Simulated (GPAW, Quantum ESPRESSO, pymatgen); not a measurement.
**HfV2: a ladder of relaxations against experiment**

The experiment: a structure determination of HfV2 (Journal of the Less-Common Metals 15 13 1968; from the Crystallography Open Database) gives coordinates of symmetry Fd-3m and, in the standard setting, a = 7.3980 Å; the temperature isn't stated. Of 2 other database entries left by a screen for date, conditions and known doubts (one for each paper, copies merged, outliers from papers on other subjects dropped), 2 agree within 0.3 % on the edges; their volumes differ by -0.5 to +0.6 %. The runs start from another database entry of the same phase, one of these (a = 7.3870 Å). The calculations give a static lattice, without the thermal and zero-point expansion that the measured cell holds, so a cell somewhat smaller than measured can be the better one. How near does each level of theory come, and at what cost?

Main program and level: Quantum ESPRESSO 7.5; plane-wave DFT, scalar-relativistic, without spin-orbit coupling; levels PBEsol, LDA, vdW-DF-cx, rVV10 and PBEsol-D3(BJ), program as each step says.

Most raw output is cut from this account.

### 1. The structure

Symmetry: Fd-3m, No. 227, cubic system. The conventional cell has a = 7.387 Å, b = 7.387 Å, c = 7.387 Å, α = 90.00°, β = 90.00°, γ = 90.00°. Nearest to Hf lie 12 V at 3.06 Å and 4 Hf at 3.20 Å. Nearest to V lie 6 V at 2.61 Å and 6 Hf at 3.06 Å. Farther neighbours are not listed.

### 2. PBEsol, the base run (Quantum ESPRESSO, GBRV 1.5 ultrasoft)

PBEsol is the base level; it sets the cell against which the other runs are read. The cutoff is 544 eV.

Input file pw.in:

```
&control
  calculation = 'vc-relax'
  pseudo_dir = './'
  outdir = './tmp'
  disk_io = 'none'
  tstress = .true.
  tprnfor = .true.
  forc_conv_thr = 3.89e-04
  etot_conv_thr = 1.0e-4
  nstep = 60
/
&system
  ibrav = 0
  nat = 6
  ntyp = 2
  ecutwfc = 40
  ecutrho = 240
  occupations = 'smearing'
  smearing = 'fd'
  degauss = 0.00367
  nspin = 2
  starting_magnetization(2) = 0.40
/
&electrons
  conv_thr = 3.0e-08
  mixing_beta = 0.4
  electron_maxstep = 120
/
&ions
/
&cell
  press_conv_thr = 0.15
/
ATOMIC_SPECIES
  Hf 178.490 hf_pbesol_v1.uspp.F.UPF
  V 50.941 v_pbesol_v1.4.uspp.F.UPF
CELL_PARAMETERS angstrom
  0.00000000 3.69350000 3.69350000
  3.69350000 0.00000000 3.69350000
  3.69350000 3.69350000 0.00000000
ATOMIC_POSITIONS crystal
  Hf 0.00000000 0.00000000 0.00000000
  Hf 0.25000000 0.25000000 0.25000000
  V 0.62500000 0.62500000 0.62500000
  V 0.12500000 0.62500000 0.62500000
  V 0.62500000 0.62500000 0.12500000
  V 0.62500000 0.12500000 0.62500000
K_POINTS automatic
  8 8 8 0 0 0
```

On the command line:

```
$ OMP_NUM_THREADS=1 mpirun -n 8 pw.x -nk 8 -in pw.in > pw.x.log
```

Wall time 3.8 min (8 MPI ranks of Arm Neoverse V2, shared host); peak memory 1.3 GiB.

Step by step:

```csv
step,energy less that of the first step (eV),largest force (eV/Å),volume (Å³)
1,0.0000,0.0000,100.77
2,-0.1954,0.0000,95.94
3,-0.2144,0.0000,93.81
4,-0.2146,0.0000,93.99
5,-0.2018,0.0000,93.99
```

```csv
"conventional cell, symmetrised",before,after,change
a (Å),7.387,7.217,-2.3 %
b (Å),7.387,7.217,-2.3 %
c (Å),7.387,7.217,-2.3 %
volume (Å³/atom),16.80,15.67,-6.7 %
```

Final coordinates:

```
CELL_PARAMETERS angstrom
0.00000 3.60872 3.60872
3.60872 0.00000 3.60872
3.60872 3.60872 0.00000
ATOMIC_POSITIONS crystal
Hf 0.00000 0.00000 0.00000
Hf 0.25000 0.25000 0.25000
V 0.62500 0.62500 0.62500
V 0.12500 0.62500 0.62500
V 0.62500 0.62500 0.12500
V 0.62500 0.12500 0.62500
```

Quantum ESPRESSO ends a cell relaxation with one calculation on a basis chosen anew, whose energy isn't comparable with those of the walk. The program keeps the symmetry of the start, so no distortion to lower symmetry was tested.

Conventional cell: a = 7.2174 Å (-2.44 %); volume 15.665 Å³ an atom; the starting moments died out.

PBEsol: volume error -7.1 %.

### 3. LDA

The local density approximation comes next; it usually gives cells that are too small.

pw.in, as its differences from that of step 2:

```diff
@@ -34,4 +34,4 @@
 ATOMIC_SPECIES
-  Hf 178.490 hf_pbesol_v1.uspp.F.UPF
-  V 50.941 v_pbesol_v1.4.uspp.F.UPF
+  Hf 178.490 hf_lda_v1.uspp.F.UPF
+  V 50.941 v_lda_v1.4.uspp.F.UPF
 CELL_PARAMETERS angstrom
```

Wall time 4.4 min (8 MPI ranks); peak memory 1.2 GiB; 35 min of CPU time.

Conventional cell: a = 7.1356 Å (-3.55 %); volume 15.139 Å³ an atom; the starting moments died out.

LDA: volume error -10.3 %, against -7.1 % for PBEsol; the edges move by 1.13 % at most.

### 4. vdW-DF-cx

vdW-DF-cx is a nonlocal functional that holds dispersion in the density itself; it runs on the PBE potentials.

pw.in, as its differences from that of step 3:

```diff
@@ -20,2 +20,3 @@
   degauss = 0.00367
+  input_dft = 'vdw-df-cx'
   nspin = 2
@@ -34,4 +35,4 @@
 ATOMIC_SPECIES
-  Hf 178.490 hf_lda_v1.uspp.F.UPF
-  V 50.941 v_lda_v1.4.uspp.F.UPF
+  Hf 178.490 hf_pbe_v1.uspp.F.UPF
+  V 50.941 v_pbe_v1.4.uspp.F.UPF
 CELL_PARAMETERS angstrom
```

Wall time 4.4 min (8 MPI ranks); peak memory 2.3 GiB; 35 min of CPU time.

Conventional cell: a = 7.2140 Å (-2.49 %); volume 15.643 Å³ an atom; the starting moments died out.

vdW-DF-cx: volume error -7.3 %, against -7.1 % for PBEsol; the edges move by 0.05 % at most.

### 5. rVV10

rVV10 joins a stiff exchange to a nonlocal correlation term; it runs on the PBE potentials.

pw.in, as its differences from that of step 4:

```diff
@@ -20,3 +20,3 @@
   degauss = 0.00367
-  input_dft = 'vdw-df-cx'
+  input_dft = 'rvv10'
   nspin = 2
```

It took 4.9 min on 8 MPI ranks; peak memory 2.3 GiB; 39 min of CPU time.

Conventional cell: a = 7.3347 Å (-0.86 %); volume 16.442 Å³ an atom; the starting moments died out.

rVV10: volume error -2.5 %, against -7.1 % for PBEsol; the edges move by 1.63 % at most.

### 6. LDA (GPAW)

LDA is run once more in GPAW, as an independent check.

An ASE script drives it: GPAW 26.7.0, plane waves to 700 eV, k-mesh 8×8×8, Fermi–Dirac 0.05 eV, symmetry fixed, BFGS on atoms and cell to 0.01 eV/Å.

On the command line:

```
$ OMP_NUM_THREADS=1 mpirun -n 8 gpaw python run.py > run.log
```

Conventional cell: a = 7.1450 Å (-3.42 %); volume 15.198 Å³ an atom; the starting moments died out.

LDA (GPAW): volume error -9.9 %, against -10.3 % for LDA; the edges move by 0.13 % at most.

### 7. PBEsol-D3(BJ)

A dispersion term is added to PBEsol, to see how much it pulls the cell in.

pw.in, as its differences from that of step 5:

```diff
@@ -20,3 +20,5 @@
   degauss = 0.00367
-  input_dft = 'rvv10'
+  vdw_corr = 'dft-d3'
+  dftd3_version = 4
+  dftd3_threebody = .false.
   nspin = 2
@@ -35,4 +37,4 @@
 ATOMIC_SPECIES
-  Hf 178.490 hf_pbe_v1.uspp.F.UPF
-  V 50.941 v_pbe_v1.4.uspp.F.UPF
+  Hf 178.490 hf_pbesol_v1.uspp.F.UPF
+  V 50.941 v_pbesol_v1.4.uspp.F.UPF
 CELL_PARAMETERS angstrom
```

On the command line:

```
$ OMP_NUM_THREADS=1 mpirun -n 8 pw.x -nk 8 -in pw.in > pw.x.log
```

Run time: 3.9 min. Hardware: 8 MPI ranks; peak memory 1.3 GiB; 31 min of CPU time.

Conventional cell: a = 7.1191 Å (-3.77 %); volume 15.033 Å³ an atom; the starting moments died out.

PBEsol-D3(BJ): volume error -10.9 %, against -7.1 % for PBEsol; the edges move by 1.36 % at most.

### 8. Side by side

```csv
run,Δa (%),ΔV (%),wall time
PBEsol,-2.44,-7.1,3.8 min
LDA,-3.55,-10.3,4.4 min
vdW-DF-cx,-2.49,-7.3,4.4 min
rVV10,-0.86,-2.5,4.9 min
LDA (GPAW),-3.42,-9.9,–
PBEsol-D3(BJ),-3.77,-10.9,3.9 min
```

Quantum ESPRESSO times are on 8 MPI ranks of Arm Neoverse V2, shared host.

### 9. Summary of results

| Item | Value |
| --- | --- |
| measured volume | 16.871 Å³ an atom |
| range over the levels shown, base settings | -10.9 to -2.5 % |
| a, rVV10 | 7.3347 Å (measured 7.3980 Å) |

Among the levels shown here at base settings, second runs of a level in another program or with other potentials apart, nearest the measured volume is rVV10 (-2.5 %) and furthest PBEsol-D3(BJ) (-10.9 %). Thermal and zero-point motion add to the measured volume, from a few tenths of a percent in stiff or open networks to a few percent in soft salts, soft metals and crystals of the lightest elements, and a static lattice lacks it, so the fair target lies somewhat below the measured value, by an amount that wasn't calculated. The other entries differ from the reference by up to 0.6 % in volume. The order among levels that lie close together is therefore not settled, and convergence was looked at for the base level at most. PBEsol adds 3.1 points of volume to LDA, and both lie below the measurement. Dispersion changes the volume by -3.7 points in PBEsol-D3(BJ). LDA (GPAW) lands +0.4 points from the LDA run in Quantum ESPRESSO; its own cutoff and mesh weren't tested. No run shown here has spin-orbit coupling, which can matter for elements this heavy. Among the Quantum ESPRESSO levels shown, wall times run from 3.8 min (PBEsol) to 4.9 min (rVV10); they depend on the number of relaxation steps and on a shared host as well as on the functional. The series held 10 more runs that this account leaves out, of which 2 used unsound settings on purpose and 2 others didn't finish. Their results may lie outside the ranges given here.

[Logs are printed without paths, hosts, clocks, repeated set-up lines and the standing remarks that a program may print on its own settings, such as how far it seeks lower states.]

[Hosts, paths, dates, database ids (printed as entryN), source tags and the programs' standing remarks are cut or masked in the printed files.]

[Quantum ESPRESSO's closing line is left out.]
